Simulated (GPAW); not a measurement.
## Energy-loss spectra of NaH at finite momentum

Wanted: the plasmon energy of NaH and how it moves with q.

Method: DFT, PBE, plane-wave PAW (GPAW data sets), scalar-relativistic, RPA, finite momentum transfer, in GPAW 26.7.0.

Report form: the programs' logs are mostly left out.

### 1. Set-up

It takes space group Fm-3m (No. 225, cubic). The conventional cell has a = 4.880 Å, b = 4.880 Å, c = 4.880 Å, α = 90.00°, β = 90.00°, γ = 90.00°. Nearest to Na lie 6 H at 2.44 Å. Nearest to H lie 6 Na at 2.44 Å. Farther neighbours are not listed.

### 2. Ground state

First the ground state: is it a metal or has it a gap?

This step: DFT, PBE, plane-wave PAW (GPAW data sets), scalar-relativistic, ground state (GPAW 26.7.0).

gs.py reads:

```python
from ase import Atoms
from ase.dft.bandgap import bandgap
from gpaw import GPAW, PW, FermiDirac

atoms = Atoms(['Na', 'H'],
              cell=[[0.000000000000, 2.440000000000, 2.440000000000],
                    [2.440000000000, 0.000000000000, 2.440000000000],
                    [2.440000000000, 2.440000000000, 0.000000000000]],
              scaled_positions=[[0.000000000000, 0.000000000000, 0.000000000000],
                                [0.500000000000, 0.500000000000, 0.500000000000]],
              pbc=[True, True, True])
atoms.calc = GPAW(mode=PW(500), xc='PBE', kpts={'size': (8, 8, 8), 'gamma': True},
                  occupations=FermiDirac(0.05), maxiter=150, txt='gs.txt')
print('energy (eV)', atoms.get_potential_energy())
print('Fermi level (eV)', atoms.calc.get_fermi_level())
print('valence electrons', atoms.calc.get_number_of_electrons())
print('gap (eV)', bandgap(atoms.calc, output=None)[0])
print('direct gap (eV)', bandgap(atoms.calc, direct=True, output=None)[0])
atoms.calc.write('gs.gpw')
```

Run with:

```sh
> OMP_NUM_THREADS=1 python gs.py
```

It took 4.7 s on 1 thread of Arm Neoverse V1, shared host; peak memory 0.12 GiB.

Numbers from this step:

| Item | Value |
| --- | --- |
| energy | -5.091 eV |
| Fermi energy | -0.01433 eV |
| gap on the k-mesh | 3.718 eV |
| direct gap on the mesh | 4.557 eV |
| electrons | 8 |

There is a gap, 3.72 eV on this mesh (points off the mesh can give less).

### 3. Bands for the response

At the fixed density, many empty bands are solved on the mesh of the response, since the spectrum sums over them.

This step: DFT, PBE, plane-wave PAW (GPAW data sets), scalar-relativistic, bands at fixed density (GPAW 26.7.0).

nscf.py reads:

```python
from ase.dft.bandgap import bandgap
from gpaw import GPAW, FermiDirac

calc = GPAW('gs.gpw').fixed_density(kpts={'size': (12, 12, 12), 'gamma': True}, nbands=34, convergence={'bands': 28},
                                    occupations=FermiDirac(0.001), txt='nscf.txt')
print('gap (eV)', bandgap(calc, output=None)[0])
print('direct gap (eV)', bandgap(calc, direct=True, output=None)[0])
print('top band over the Fermi level (eV)', min(calc.get_eigenvalues(kpt=k)[27] for k in range(len(calc.get_ibz_k_points()))) - calc.get_fermi_level())
calc.write('full.gpw', mode='all')
```

Run with:

```sh
> OMP_NUM_THREADS=1 python nscf.py
```

Run time: 39 s. Hardware: 1 thread; peak memory 0.17 GiB.

### 4. Loss at finite momentum

At finite momentum transfer the loss function −Im 1/ε shows plasmons and single-particle transitions.

This step: DFT, PBE, plane-wave PAW (GPAW data sets), scalar-relativistic, RPA, finite momentum transfer (GPAW 26.7.0).

eels.py reads:

```python
import numpy as np
from gpaw.response.df import DielectricFunction

df = DielectricFunction('full.gpw', frequencies={'type': 'nonlinear', 'domega0': 0.03, 'omega2': 8},
                        ecut=50,
                        eta=0.15,
                        nbands=28,
                        txt='df.txt')
for i, q_c in enumerate([[0.0833333333, 0.0000000000, 0.0000000000], [0.1666666667, 0.0000000000, 0.0000000000], [0.2500000000, 0.0000000000, 0.0000000000], [0.3333333333, 0.0000000000, 0.0000000000], [0.4166666667, 0.0000000000, 0.0000000000]]):
    df.get_eels_spectrum(xc='RPA', q_c=np.array(q_c), filename=f'eels_{i}.csv')
```

Run with:

```sh
> OMP_NUM_THREADS=1 python eels.py
```

It took 37 s on 1 thread; peak memory 0.18 GiB.

This step gave:

```
centre of weight of the strongest loss peak in the window : 10.67 eV
```

The loss function −Im 1/ε(q,E) has structure finer than the step of the table below, so its rows give means over 1 eV, whole bins alone (the curve runs from 0 to 36 eV). Peaks (eV: height): q = 0.19 Å⁻¹ 10.1: 1.41, 10.9: 1.47, 11.9: 1.40; q = 0.37 Å⁻¹ 10.3: 1.31, 11.9: 1.45; q = 0.56 Å⁻¹ 8.6: 0.826, 9.6: 1.17, 10.6: 1.17, 12.2: 1.23; q = 0.74 Å⁻¹ 9.6: 0.846, 10.8: 1.03, 11.9: 1.06, 14.6: 1.02; q = 0.93 Å⁻¹ 14.3: 1.09, 15.1: 0.994.

The momentum lies along (-0.58, 0.58, 0.58). Table of loss function −Im 1/ε(q,E) by energy loss; means over each step:

```tsv
energy loss (eV)	q = 0.19 Å⁻¹	q = 0.37 Å⁻¹	q = 0.56 Å⁻¹	q = 0.74 Å⁻¹	q = 0.93 Å⁻¹
1	0.00187	0.00173	0.00155	0.00137	0.00118
2	0.00411	0.00379	0.00341	0.00303	0.00263
3	0.00740	0.00682	0.00627	0.00570	0.00502
4	0.0151	0.0159	0.0181	0.0199	0.0189
5	0.0696	0.0595	0.0669	0.0650	0.0586
6	0.205	0.176	0.134	0.148	0.156
7	0.388	0.352	0.290	0.198	0.147
8	0.727	0.621	0.519	0.404	0.314
9	1.09	0.966	0.784	0.639	0.491
10	1.28	1.18	0.975	0.758	0.582
11	1.27	1.17	1.06	0.856	0.691
12	1.22	1.22	1.14	0.966	0.703
13	0.851	0.917	0.964	0.918	0.754
14	0.689	0.749	0.856	0.947	0.911
15	0.556	0.617	0.698	0.824	0.910
16	0.340	0.367	0.442	0.557	0.706
17	0.256	0.276	0.302	0.352	0.445
18	0.165	0.164	0.187	0.229	0.290
19	0.113	0.131	0.156	0.199	0.257
20	0.104	0.120	0.146	0.200	0.261
21	0.149	0.157	0.171	0.187	0.216
22	0.159	0.157	0.160	0.166	0.174
23	0.127	0.128	0.129	0.128	0.132
24	0.114	0.113	0.111	0.111	0.115
25	0.0860	0.0913	0.0905	0.0870	0.0873
26	0.0903	0.0843	0.0796	0.0770	0.0794
27	0.134	0.130	0.125	0.120	0.116
28	0.125	0.120	0.115	0.110	0.106
29	0.0998	0.0952	0.0910	0.0873	0.0862
30	0.0898	0.0906	0.0892	0.0872	0.0870
31	0.0842	0.0859	0.0859	0.0860	0.0845
32	0.0844	0.0817	0.0809	0.0808	0.0813
33	0.0702	0.0714	0.0730	0.0743	0.0769
34	0.0720	0.0732	0.0738	0.0744	0.0760
35	0.0871	0.0866	0.0856	0.0850	0.0856
```

### 5. Outcome

```
centre of weight of the strongest loss peak in the window (loss at finite momentum, q = 0.19 per Å) : 10.7 eV
```

**Reading.** At q = 0.19 Å⁻¹ the loss function has distinct maxima near 9.4 eV, 10.1 eV, 10.9 eV and 11.9 eV. Loss at finite momentum: the centre of weight of the main loss peak, taken over the points above half height, moves from 10.7 eV at q = 0.19 Å⁻¹ to 13.7 eV at 0.93 Å⁻¹. Heights and fine structure depend on the k-mesh and the broadening typed. The window ends at 36 eV, and stronger loss can lie above it. Excitons are missing, and the PBE gap shifts the onset of loss.

[Machine, clock and banner lines and Python warnings are left out of the logs.]

[Logs are printed without paths, hosts, clocks, repeated set-up lines and the standing remarks that a program may print on its own settings, such as how far it seeks lower states.]

[Hosts, paths, dates, database ids (printed as entryN), source tags and the programs' standing remarks are cut or masked in the printed files.]
